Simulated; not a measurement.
**Charge state −3 of As_i (6-fold void) in AlAs (F-43m)**

Aim: the structure, spin and electronic states of As_i (6-fold void) in AlAs (F-43m) with charge −3. The model is a cell of 54 host atoms with 1 As put in.

Method: plane-wave PAW DFT, PBE; relaxation and single points of a defect supercell at fixed charge in a uniform background.

## Step 1: The structure

The cell holds 55 atoms: 27 Al and 28 As. Cell: a = 12.150 Å, b = 12.150 Å, c = 12.150 Å, α = 60.0°, β = 60.0°, γ = 60.0°. It derives from AlAs (space group F-43m). Nearest the centre at fractional (0.208, 0.208, 0.708): As55 at 0.00 Å, As6 at 2.37 Å, Al23 at 2.37 Å, Al11 at 2.37 Å, As24 at 2.37 Å, As12 at 2.37 Å, Al29 at 2.37 Å, As22 at 3.72 Å. The cell carries charge −3.

Known beforehand: the electronic dielectric constant, 9.51, and the static one, 11.54, computed on the host (DFPT, PBEsol, on the r2SCAN cell), and a cell off the functional's own equilibrium shifts the ionic part.

The cell's shortest repeat is 12.2 Å.

The total moment is held at 2 μB.

## Step 2: Relaxing the atoms, PBE

Random displacements of about 0.05 Å break the site symmetry at the start, so that the relaxation can reach a distorted minimum if there is one. Forces are taken at the zone centre alone. The cell holds 3 electrons more than the neutral one, with a uniform background that keeps it neutral on the whole. The moment is locked at 2 μB to get this spin state; other moments, where tried, are runs of their own.

The input, qm3_M2.relax_smeared/input.yaml:

```yaml
crystal:
  lattice:
    - [0.0, 8.59147359, 8.59147359]
    - [8.59147359, 0.0, 8.59147359]
    - [8.59147359, 8.59147359, 0.0]
  atoms:
    - { symbol: Al, position: [0.0, 0.0, 0.0] }
    - { symbol: As, position: [0.08333333, 0.08333333, 0.08333333] }
    - { symbol: Al, position: [0.0, 0.0, 0.33333333] }
    - { symbol: As, position: [0.08333333, 0.08333333, 0.41666667] }
    - { symbol: Al, position: [0.0, 0.0, 0.66666667] }
    - { symbol: As, position: [0.08333333, 0.08333333, 0.75] }
    - { symbol: Al, position: [0.0, 0.33333333, 0.0] }
    - { symbol: As, position: [0.08333333, 0.41666667, 0.08333333] }
    - { symbol: Al, position: [0.0, 0.33333333, 0.33333333] }
    - { symbol: As, position: [0.08333333, 0.41666667, 0.41666667] }
    - { symbol: Al, position: [0.0, 0.33333333, 0.66666667] }
    - { symbol: As, position: [0.08333333, 0.41666667, 0.75] }
    - { symbol: Al, position: [0.0, 0.66666667, 0.0] }
    - { symbol: As, position: [0.08333333, 0.75, 0.08333333] }
    - { symbol: Al, position: [0.0, 0.66666667, 0.33333333] }
    - { symbol: As, position: [0.08333333, 0.75, 0.41666667] }
    - { symbol: Al, position: [0.0, 0.66666667, 0.66666667] }
    - { symbol: As, position: [0.08333333, 0.75, 0.75] }
    - { symbol: Al, position: [0.33333333, 0.0, 0.0] }
    - { symbol: As, position: [0.41666667, 0.08333333, 0.08333333] }
    - { symbol: Al, position: [0.33333333, 0.0, 0.33333333] }
    - { symbol: As, position: [0.41666667, 0.08333333, 0.41666667] }
    - { symbol: Al, position: [0.33333333, 0.0, 0.66666667] }
    - { symbol: As, position: [0.41666667, 0.08333333, 0.75] }
    - { symbol: Al, position: [0.33333333, 0.33333333, 0.0] }
    - { symbol: As, position: [0.41666667, 0.41666667, 0.08333333] }
    - { symbol: Al, position: [0.33333333, 0.33333333, 0.33333333] }
    - { symbol: As, position: [0.41666667, 0.41666667, 0.41666667] }
    - { symbol: Al, position: [0.33333333, 0.33333333, 0.66666667] }
    - { symbol: As, position: [0.41666667, 0.41666667, 0.75] }
    - { symbol: Al, position: [0.33333333, 0.66666667, 0.0] }
    - { symbol: As, position: [0.41666667, 0.75, 0.08333333] }
    - { symbol: Al, position: [0.33333333, 0.66666667, 0.33333333] }
    - { symbol: As, position: [0.41666667, 0.75, 0.41666667] }
    - { symbol: Al, position: [0.33333333, 0.66666667, 0.66666667] }
    - { symbol: As, position: [0.41666667, 0.75, 0.75] }
    - { symbol: Al, position: [0.66666667, 0.0, 0.0] }
    - { symbol: As, position: [0.75, 0.08333333, 0.08333333] }
    - { symbol: Al, position: [0.66666667, 0.0, 0.33333333] }
    - { symbol: As, position: [0.75, 0.08333333, 0.41666667] }
    - { symbol: Al, position: [0.66666667, 0.0, 0.66666667] }
    - { symbol: As, position: [0.75, 0.08333333, 0.75] }
    - { symbol: Al, position: [0.66666667, 0.33333333, 0.0] }
    - { symbol: As, position: [0.75, 0.41666667, 0.08333333] }
    - { symbol: Al, position: [0.66666667, 0.33333333, 0.33333333] }
    - { symbol: As, position: [0.75, 0.41666667, 0.41666667] }
    - { symbol: Al, position: [0.66666667, 0.33333333, 0.66666667] }
    - { symbol: As, position: [0.75, 0.41666667, 0.75] }
    - { symbol: Al, position: [0.66666667, 0.66666667, 0.0] }
    - { symbol: As, position: [0.75, 0.75, 0.08333333] }
    - { symbol: Al, position: [0.66666667, 0.66666667, 0.33333333] }
    - { symbol: As, position: [0.75, 0.75, 0.41666667] }
    - { symbol: Al, position: [0.66666667, 0.66666667, 0.66666667] }
    - { symbol: As, position: [0.75, 0.75, 0.75] }
    - { symbol: As, position: [0.208333, 0.208333, 0.708333] }
  host:
    repeats: [3, 3, 3]
    atoms:
      - { symbol: Al, position: [0.0, 0.0, 0.0] }
      - { symbol: As, position: [0.25, 0.25, 0.25] }
total_charge: -3
basis:
  ecutwfc: 420
  xc_grid: 2
hamiltonian:
  xc: pbe
  pseudopotentials: { kind: paw, paw: { folder: soft_1 } }
kpoints:
  mp_grid: { grid: [1, 1, 1] }
magnetization:
  spin_polarized: true
  initial_magnetization: 2
  spin_locking: { lock_magnetization: hard }
scf:
  occupations: { method: fermi_dirac, width: 0.01 }
  max_iter: 60
output:
  forces: true
  charged_corrections:
    epsilon: 9.51
    static_epsilon: 11.54
    defect_position: [0.208333, 0.208333, 0.708333]
relax:
  f_tol: 0.01
  max_steps: 80
  random_displacement: { amplitude: 0.05, seed: 6929 }
checkpoint:
  write: "../qm3_M2.relax_smeared.run"
  compress: false
  write_wavefunctions: true
  write_every: 100000
```

Launch:

```console
$ dft run input.yaml --threads 4 --pin off --max-ram 7536MiB --backend cpu --events-out ev --progress --plain --runs-dir out
```

Numbers of over 12 decimals in the logs are rounded to 6 here.

Output:

```text
[... repeated set-up lines and file paths are left out, and long positions are rounded to six places ...]
Engine: dft, aarch64-unknown-linux-gnu
Pseudopotentials: kind: paw
Pseudopotential: Al, paw, valence charge 3, recommended cutoff 420 eV (normal), soft_1/Al.paw
Pseudopotential: As, paw, valence charge 15, recommended cutoff 420 eV (normal), soft_1/As.paw
Functional definition: PBE
  parameter kappa = 0.804
  parameter beta = 0.066725
  exchange = pbe_x(kappa = kappa, mu = beta*pi^2/3)
  correlation = pbe_c(beta = beta)
Crystal: 55 atoms, lattice volume = 1268.332 Å³
Basis set: ecut = 420 eV, 24933 PW (Γ), exchange–correlation on 180×180×180 points (8 copies of the dense FFT grid, shifted against one another)
Bands: 308, of which v1, the nominal top of the filled ones, is band 252 counted from 1 (251 counted from 0)
Symmetry: 1 space group operations
k-points: 1
Non-local potential: Al, projectors of the file, l = 0: 2, l = 1: 2, l = 2: 1
Non-local potential: As, projectors of the file, l = 0: 2, l = 1: 2, l = 2: 3, l = 3: 1
PAW form: soft (Blöchl's): semilocal exchange-correlation on the pseudo side does not see the compensation charge
PAW one-centre angular grid: Al, 110 points (default); XC on 64 Gauss nodes
PAW one-centre angular grid: As, 590 points (default); XC on 64 Gauss nodes
Initial density: superposition of atomic densities (chi_scale 0.1, normalization cell)
Starting moments: Σ|m| = 2 μB on 55 of 55 sites
Initial wavefunctions: pseudopotential atomic-orbital guess
Functional: x = pbe(κ = 0.804, μ = 0.219515), c = pbe(β = 0.066725)
SCF iter   1: F=—  HF=-150476.559070 eV  |F-HF|=—  |Δ(HF+E_count)|=         —  Δρ=2.12e-2 (↑2.12e-2 ↓1.96e-2)  dr2=2.08e1  dr2_m=7.98e-2  M=2.000 μB ∫|m|=2.031 μB  β_m=0.30  ethr=3.10e-3  ⟨swp⟩=7.0  Hψ=2278  notcnv=0  defer=34
preconditioner: auto → Resta (q_TF=auto, 2.339 Å⁻¹)  ε∞=4.5  [insulator: Δε(μ)=0.168 eV  Ē_g=8.288 eV  σ=0.010 eV  W_gap=1.00  n_scr=282 (ndim 8)  ℏωp=15.6 eV  f_vac=0.000  D(μ)=0.04/eV (n_scr^D=0)  ε∞_Penn≈4.5]
spin=Collinear: Resta preconditioning applied to the charge; magnetization (m = ρ↑ − ρ↓) channel mixes plain (no charge-response kernel on spin).
SCF iter   2: F=—  HF=-150474.660530 eV  |F-HF|=—  |Δ(HF+E_count)|=    1.90e0  Δρ=1.58e-2 (↑1.58e-2 ↓1.48e-2)  dr2=1.17e1  dr2_m=3.95e-2  M=2.000 μB ∫|m|=2.040 μB  β_m=0.65  ethr=3.10e-3  ⟨swp⟩=1.0  Hψ=710  notcnv=0  defer=54
SCF iter   3: F=—  HF=-150472.249185 eV  |F-HF|=—  |Δ(HF+E_count)|=    2.41e0  Δρ=1.81e-3 (↑1.81e-3 ↓1.71e-3)  dr2=1.59e-1  dr2_m=2.99e-4  M=2.000 μB ∫|m|=2.123 μB  β_m=0.68  ethr=2.33e-3  ⟨swp⟩=2.5  Hψ=744  notcnv=0  defer=91
SCF iter   4: F=—  HF=-150472.288642 eV  |F-HF|=—  |Δ(HF+E_count)|=   3.95e-2  Δρ=8.51e-4 (↑8.51e-4 ↓7.96e-4)  dr2=3.78e-2  dr2_m=1.22e-4  M=2.000 μB ∫|m|=2.134 μB  β_m=0.74  ethr=3.16e-5  ⟨swp⟩=4.5  Hψ=1068  notcnv=0  defer=93
SCF iter   5: F=—  HF=-150472.318454 eV  |F-HF|=—  |Δ(HF+E_count)|=   2.98e-2  Δρ=2.58e-4 (↑2.58e-4 ↓2.51e-4)  dr2=5.77e-3  dr2_m=5.73e-6  M=2.000 μB ∫|m|=2.141 μB  β_m=0.84  ethr=7.50e-6  ⟨swp⟩=4.0  Hψ=1064  notcnv=0  defer=93
SCF iter   6: F=—  HF=-150472.325646 eV  |F-HF|=—  |Δ(HF+E_count)|=   7.19e-3  Δρ=9.28e-5 (↑9.28e-5 ↓8.86e-5)  dr2=8.46e-4  dr2_m=1.40e-6  M=2.000 μB ∫|m|=2.143 μB  β_m=0.88  ethr=1.14e-6  ⟨swp⟩=2.0  Hψ=1046  notcnv=0  defer=93
SCF iter   7: F=—  HF=-150472.326498 eV  |F-HF|=—  |Δ(HF+E_count)|=   8.52e-4  Δρ=4.41e-5 (↑4.41e-5 ↓3.85e-5)  dr2=3.42e-4  dr2_m=7.67e-7  M=2.000 μB ∫|m|=2.143 μB  β_m=0.80  ethr=1.68e-7  ⟨swp⟩=2.0  Hψ=1123  notcnv=0  defer=93
SCF iter   8: F=—  HF=-150472.326517 eV  |F-HF|=—  |Δ(HF+E_count)|=   1.92e-5  Δρ=1.13e-5 (↑1.10e-5 ↓1.13e-5)  dr2=9.55e-6  dr2_m=1.00e-7  M=2.000 μB ∫|m|=2.143 μB  β_m=0.87  ethr=6.79e-8  ⟨swp⟩=2.0  Hψ=1030  notcnv=0  defer=93
SCF iter   9: F=—  HF=-150472.326526 eV  |F-HF|=—  |Δ(HF+E_count)|=   9.05e-6  Δρ=3.53e-6 (↑3.36e-6 ↓3.53e-6)  dr2=1.22e-6  dr2_m=2.39e-8  M=2.000 μB ∫|m|=2.143 μB  β_m=0.93  ethr=4.96e-10  ⟨swp⟩=4.0  Hψ=1745  notcnv=0
SCF iter  10: F=-150472.326527 eV  HF=-150472.326527 eV  |F-HF|=4.52e-8  |Δ(HF+E_count)|=   9.61e-7  Δρ=1.78e-6 (↑1.18e-6 ↓1.78e-6)  dr2=2.04e-7  dr2_m=8.17e-9  M=2.000 μB ∫|m|=2.143 μB  ethr=2.43e-10  ⟨swp⟩=3.5  Hψ=1633  notcnv=0
SCF 1 converged in 10 iterations: F = -150472.326527 eV  dr2 = 2.04e-7
  greatest PAW one-centre occupation: 0.999 electrons in one spin orbital (limit 2), on the As atom at site 54 (counted from 0), in its partial waves of l = 2
relax step   1: F+E_penalty+E_count = -150472.32652696 eV  Δ(F+E_penalty+E_count) = +0.000e0 eV  max|allowed force component| = 4.429e0 eV/Å  Δτ_max = 0.0000 Å  (10 SCF iters, dr2 threshold 2.50e-6 eV, accepted)
[... the SCF cycles and remarks between the steps are left out from here to the last step ...]
relax step   2: F+E_penalty+E_count = -150474.42129956 eV  Δ(F+E_penalty+E_count) = -2.095e0 eV  max|allowed force component| = 1.468e0 eV/Å  Δτ_max = 0.1987 Å  (6 SCF iters, dr2 threshold 1.00e-4 eV, accepted)
relax step   3: F+E_penalty+E_count = -150474.82892263 eV  Δ(F+E_penalty+E_count) = -4.076e-1 eV  max|allowed force component| = 6.370e-1 eV/Å  Δτ_max = 0.2000 Å  (6 SCF iters, dr2 threshold 1.00e-4 eV, accepted)
relax step   4: F+E_penalty+E_count = -150474.98202199 eV  Δ(F+E_penalty+E_count) = -1.531e-1 eV  max|allowed force component| = 1.916e-1 eV/Å  Δτ_max = 0.1265 Å  (6 SCF iters, dr2 threshold 4.46e-5 eV, accepted)
relax step   5: F+E_penalty+E_count = -150475.02196593 eV  Δ(F+E_penalty+E_count) = -3.994e-2 eV  max|allowed force component| = 1.499e-1 eV/Å  Δτ_max = 0.0513 Å  (6 SCF iters, dr2 threshold 3.32e-6 eV, accepted)
relax step   6: F+E_penalty+E_count = -150475.04883598 eV  Δ(F+E_penalty+E_count) = -2.687e-2 eV  max|allowed force component| = 2.025e-1 eV/Å  Δτ_max = 0.0636 Å  (7 SCF iters, dr2 threshold 2.03e-6 eV, accepted)
relax step   7: F+E_penalty+E_count = -150475.17690154 eV  Δ(F+E_penalty+E_count) = -1.281e-1 eV  max|allowed force component| = 5.620e-1 eV/Å  Δτ_max = 0.1950 Å  (6 SCF iters, dr2 threshold 2.51e-5 eV, accepted)
relax step   8: F+E_penalty+E_count = -150475.38070910 eV  Δ(F+E_penalty+E_count) = -2.038e-1 eV  max|allowed force component| = 7.208e-1 eV/Å  Δτ_max = 0.1944 Å  (5 SCF iters, dr2 threshold 1.00e-4 eV, accepted)
relax step   9: F+E_penalty+E_count = -150475.58810362 eV  Δ(F+E_penalty+E_count) = -2.074e-1 eV  max|allowed force component| = 5.323e-1 eV/Å  Δτ_max = 0.1944 Å  (7 SCF iters, dr2 threshold 1.00e-4 eV, accepted)
relax step  10: F+E_penalty+E_count = -150475.78775311 eV  Δ(F+E_penalty+E_count) = -1.996e-1 eV  max|allowed force component| = 3.900e-1 eV/Å  Δτ_max = 0.1950 Å  (6 SCF iters, dr2 threshold 1.00e-4 eV, accepted)
relax step  11: F+E_penalty+E_count = -150475.89994607 eV  Δ(F+E_penalty+E_count) = -1.122e-1 eV  max|allowed force component| = 4.472e-1 eV/Å  Δτ_max = 0.1929 Å  (5 SCF iters, dr2 threshold 8.16e-5 eV, accepted)
relax step  12: F+E_penalty+E_count = -150476.00181442 eV  Δ(F+E_penalty+E_count) = -1.019e-1 eV  max|allowed force component| = 2.260e-1 eV/Å  Δτ_max = 0.1018 Å  (5 SCF iters, dr2 threshold 1.00e-4 eV, accepted)
relax step  13: F+E_penalty+E_count = -150476.09781202 eV  Δ(F+E_penalty+E_count) = -9.600e-2 eV  max|allowed force component| = 1.796e-1 eV/Å  Δτ_max = 0.2000 Å  (7 SCF iters, dr2 threshold 1.30e-5 eV, accepted)
relax step  14: F+E_penalty+E_count = -150476.14784752 eV  Δ(F+E_penalty+E_count) = -5.004e-2 eV  max|allowed force component| = 2.545e-1 eV/Å  Δτ_max = 0.1549 Å  (7 SCF iters, dr2 threshold 8.24e-6 eV, accepted)
relax step  15: F+E_penalty+E_count = -150476.16246812 eV  Δ(F+E_penalty+E_count) = -1.462e-2 eV  max|allowed force component| = 1.696e-1 eV/Å  Δτ_max = 0.0784 Å  (5 SCF iters, dr2 threshold 4.09e-5 eV, accepted)
relax step  16: F+E_penalty+E_count = -150476.18147190 eV  Δ(F+E_penalty+E_count) = -1.900e-2 eV  max|allowed force component| = 2.903e-2 eV/Å  Δτ_max = 0.0477 Å  (5 SCF iters, dr2 threshold 1.28e-5 eV, accepted)
relax step  17: F+E_penalty+E_count = -150476.18269164 eV  Δ(F+E_penalty+E_count) = -1.220e-3 eV  max|allowed force component| = 1.184e-2 eV/Å  Δτ_max = 0.0174 Å  (6 SCF iters, accepted)
SCF iter   1: F=—  HF=-150476.182591 eV  |F-HF|=—  |Δ(HF+E_count)|=         —  Δρ=8.37e-5 (↑8.37e-5 ↓6.70e-5)  dr2=2.38e-4  dr2_m=3.18e-6  M=2.000 μB ∫|m|=2.211 μB  β_m=0.30  ethr=3.86e-7  ⟨swp⟩=4.5  Hψ=1346  notcnv=0  defer=90
SCF iter   2: F=—  HF=-150476.182572 eV  |F-HF|=—  |Δ(HF+E_count)|=   1.93e-5  Δρ=5.80e-5 (↑5.80e-5 ↓4.73e-5)  dr2=1.18e-4  dr2_m=1.68e-6  M=2.000 μB ∫|m|=2.211 μB  β_m=0.64  ethr=4.73e-8  ⟨swp⟩=1.0  Hψ=710  notcnv=0  defer=90
SCF iter   3: F=—  HF=-150476.182545 eV  |F-HF|=—  |Δ(HF+E_count)|=   2.71e-5  Δρ=8.97e-6 (↑8.62e-6 ↓8.97e-6)  dr2=3.59e-6  dr2_m=3.41e-8  M=2.000 μB ∫|m|=2.211 μB  β_m=0.82  ethr=2.33e-8  ⟨swp⟩=2.0  Hψ=900  notcnv=0  defer=90
SCF iter   4: F=—  HF=-150476.182869 eV  |F-HF|=—  |Δ(HF+E_count)|=   3.24e-4  Δρ=2.45e-6 (↑2.45e-6 ↓2.31e-6)  dr2=5.20e-7  dr2_m=2.35e-9  M=2.000 μB ∫|m|=2.211 μB  β_m=0.76  ethr=7.12e-10  ⟨swp⟩=2.0  Hψ=838  notcnv=0  defer=90
SCF iter   5: F=-150476.182869 eV  HF=-150476.182869 eV  |F-HF|=6.11e-10  |Δ(HF+E_count)|=   1.35e-7  Δρ=7.58e-7 (↑7.58e-7 ↓7.22e-7)  dr2=5.01e-8  dr2_m=2.71e-10  M=2.000 μB ∫|m|=2.211 μB  ethr=1.98e-11  ⟨swp⟩=4.0  Hψ=2060  notcnv=0
SCF 18 converged in 5 iterations: F = -150476.182869 eV  dr2 = 5.01e-8
relax step  18: F+E_penalty+E_count = -150476.18286919 eV  Δ(F+E_penalty+E_count) = -1.775e-4 eV  max|allowed force component| = 4.813e-3 eV/Å  Δτ_max = 0.0048 Å  (5 SCF iters, accepted)
NSCF: frozen V_eff on 1 k-points
the band table was solved once a step of the walk had ended and its energy, with any forces and stress, was formed, with the checks that follow a solve (2422 applications of the Hamiltonian). They found nothing against the state; [...]
SCF converged after 5 iterations
Magnetization: 2.0000 μB (253.0000 up, 251.0000 down)
Absolute magnetization: 2.2081 μB (∫|ρ↑−ρ↓|, with the PAW one-centre terms)
Spin contamination: 0.0079 ħ² per cell (⟨S²⟩ above its minimum at these occupations)
Per-site moments (μB) at R_I (Å): [(0.013026, 1.011178), (0.000111735, 1.015178), (0.010873, 1.002854), [... 52 left out ...]
Free energy (F): -150476.182869 eV
Harris-Foulkes:  -150476.182869 eV  (|F-HF|=6.11e-10)
Internal energy: -150476.182869 eV  (E = F + TS)
E sigma→0 (E₀):  -150476.182869 eV
Entropy (-TS):   -0.000000 eV (-0.000 meV/atom)
Fermi energy:    7.585418 (↑ 7.635033, ↓ 6.957607) eV
--- Per-component energies (eV) ---
  E_band       = -7557.452972
  E_kinetic    = 3411.602957
  E_local      = -67407.637801  (includes V_loc(G=0)·N_el)
  E_nonlocal   = -10740.729248
  E_hartree    = 36660.111475
  E_xc         = -3022.198556
  E_vxc        = -2896.113199  (∫ρ·V_xc dr)
  E_paw        = -69055.197648  (= ΣΔE_a)
  E_vpaw       = -3244.802034  (= ΣTr[D̂ρ^β])
  E_aug_tail   = -0.000195  (compensation charges beyond the density's cutoff)
  E_ewald      = -40322.133853
  E_smearing   = -0.000000  (= −TS)
  E_closure    = -0.000000  (closes the sum)
  E_deformation_potential = -37.504910  (in the stress; not in F)
  Σ components = -150476.182869   (vs F -150476.182869, Δ=0.00e0)
--- Forces (eV/Å), atoms counted from 1 ---
  atom   1  Al     0.00392237    -0.00039297    -0.00223606
  atom   2  As     0.00023858     0.00121468     0.00039411
  [... 3 atoms left out ...]
  atom   6  As    -0.00156983     0.00227935     0.00297638
  [... 3 atoms left out ...]
  atom  10  As     0.00035267    -0.00036171     0.00015201
  atom  11  Al     0.00329342    -0.00163915    -0.00015624
  atom  12  As     0.00007803     0.00041102     0.00087868
  [... 9 atoms left out ...]
  atom  22  As    -0.00076169     0.00154445     0.00061110
  atom  23  Al    -0.00323893    -0.00102403    -0.00047234
  atom  24  As     0.00481390     0.00001821    -0.00025791
  [... 4 atoms left out ...]
  atom  29  Al    -0.00460791     0.00246986    -0.00123760
  [... 25 atoms left out ...]
  atom  55  As     0.00381728     0.00122514     0.00030220
  max |Σ_I F_I| component: 2.50e-5 eV/Å
--- Charged-cell corrections in eV (Makov–Payne, q = -3.000 e, ε = 11.540) ---
  F (periodic)     = -150476.182869  (uncorrected; the corrections below are reported, never added to it)
  E_corr1          = +1.498260  (monopole, q²α_M/2εL)
  F Makov-Payne    = -150474.684609  (F + E_corr1; no measured alignment; for a localised charge, not one spread in a band: unchecked)
  no potential alignment in this run, which stands beside a crystal: run the host's input off dft write-host-input, and read the two finished runs by dft place-levels (neither reads a slab, a wire or a sheet, whose cell leaves a vacuum)
--- Band table (eV) ---
  k-point 0 ↑: bands = ["-28.4006", "-28.4003", "-28.3988", "-28.3922", [... 300 left out ...] "11.9460", "12.0534", "12.0904", "12.1004"]
  k-point 0 ↓: bands = ["-28.4009", "-28.4001", "-28.3990", "-28.3926", [... 300 left out ...] "12.0164", "12.0899", "12.1390", "12.1485"]
--- Relaxed structure (18 steps of the walk, 18 accepted, 0 SCFs on fresh bases) ---
  F+E_penalty+E_count = -150476.18286919 eV   max|allowed force component| = 4.813e-3 eV/Å
  atoms:
    - { symbol: Al, position: [-0.003589, 0.008293, 0.001109] }
    - { symbol: As, position: [0.083212, 0.084242, 0.088179] }
    [... 3 atoms left out ...]
    - { symbol: As, position: [0.062071, 0.091098, 0.754801] }
    [... 3 atoms left out ...]
    - { symbol: As, position: [0.080303, 0.417645, 0.418770] }
    - { symbol: Al, position: [-0.003572, 0.337410, 0.671986] }
    - { symbol: As, position: [0.083231, 0.424477, 0.747941] }
    [... 9 atoms left out ...]
    - { symbol: As, position: [0.417834, 0.086320, 0.405913] }
    - { symbol: Al, position: [0.308677, -0.018156, 0.645568] }
    - { symbol: As, position: [0.504380, 0.102600, 0.766306] }
    [... 4 atoms left out ...]
    - { symbol: Al, position: [0.336238, 0.318884, 0.668898] }
    [... 25 atoms left out ...]
    - { symbol: As, position: [0.286848, 0.102657, 0.766335] }
```

Wall time 9.1 min (4 threads of Arm Neoverse N1, shared host); peak memory 2.6 GiB.

Step by step:

| step | energy less that of the first step (eV) | largest force component (eV/Å) |
| --- | --- | --- |
| 1 | 0.0000 | 4.4293 |
| 2 | -2.0948 | 1.4678 |
| 3 | -2.5024 | 0.6370 |
| 4 | -2.6555 | 0.1916 |
| 5 | -2.6954 | 0.1499 |
| 6 | -2.7223 | 0.2025 |
| 7 | -2.8504 | 0.5620 |
| 8 | -3.0542 | 0.7208 |
| 9 | -3.2616 | 0.5323 |
| 10 | -3.4612 | 0.3900 |
| 11 | -3.5734 | 0.4472 |
| 12 | -3.6753 | 0.2260 |
| 13 | -3.7713 | 0.1796 |
| 14 | -3.8213 | 0.2545 |
| 15 | -3.8359 | 0.1696 |
| 16 | -3.8549 | 0.0290 |
| 17 | -3.8562 | 0.0118 |
| 18 | -3.8563 | 0.0048 |

The atoms that moved most (Å, from the sites as typed, ahead of the random displacement, the mean shift of all atoms taken out):

| atom | dx | dy | dz | length |
| --- | --- | --- | --- | --- |
| As24 | 0.310 | 0.895 | 0.921 | 1.321 |
| As55 | -0.406 | 1.174 | -0.232 | 1.264 |
| Al23 | -0.333 | -0.392 | -0.366 | 0.631 |
| Al41 | -0.334 | 0.314 | 0.340 | 0.571 |
| As6 | 0.112 | -0.140 | -0.114 | 0.213 |
| Al19 | -0.101 | -0.124 | 0.071 | 0.175 |
| As42 | 0.113 | 0.061 | 0.087 | 0.155 |
| Al29 | -0.101 | 0.045 | -0.097 | 0.148 |

The largest force component ends at 0.0048 eV/Å, within the tolerance of 0.01 eV/Å. The energy fell by 3.86 eV, counted from the randomly displaced start.

Neighbours of As55 at the end:

| atom | distance (Å) |
| --- | --- |
| Al23 | 2.399 |
| Al19 | 2.534 |
| Al29 | 2.534 |
| As24 | 2.643 |
| As6 | 2.878 |
| As12 | 3.386 |
| As2 | 3.386 |
| Al11 | 3.551 |
| Al1 | 3.552 |

(Part 1 of 2 ends here.)

[Logs are printed without paths, hosts, clocks, repeated set-up lines and the standing remarks that a program may print on its own settings, such as how far it seeks lower states.]

[Hosts, paths, dates, database ids (printed as entryN), source tags and the programs' standing remarks are cut or masked in the printed files.]

[A defect's name tells the site on which it was built; relaxed atoms can leave that site.]

[For some hosts the program warned that the k-mesh of the response run may be too coarse for force constants and the static dielectric constant; such warnings are not shown here.]
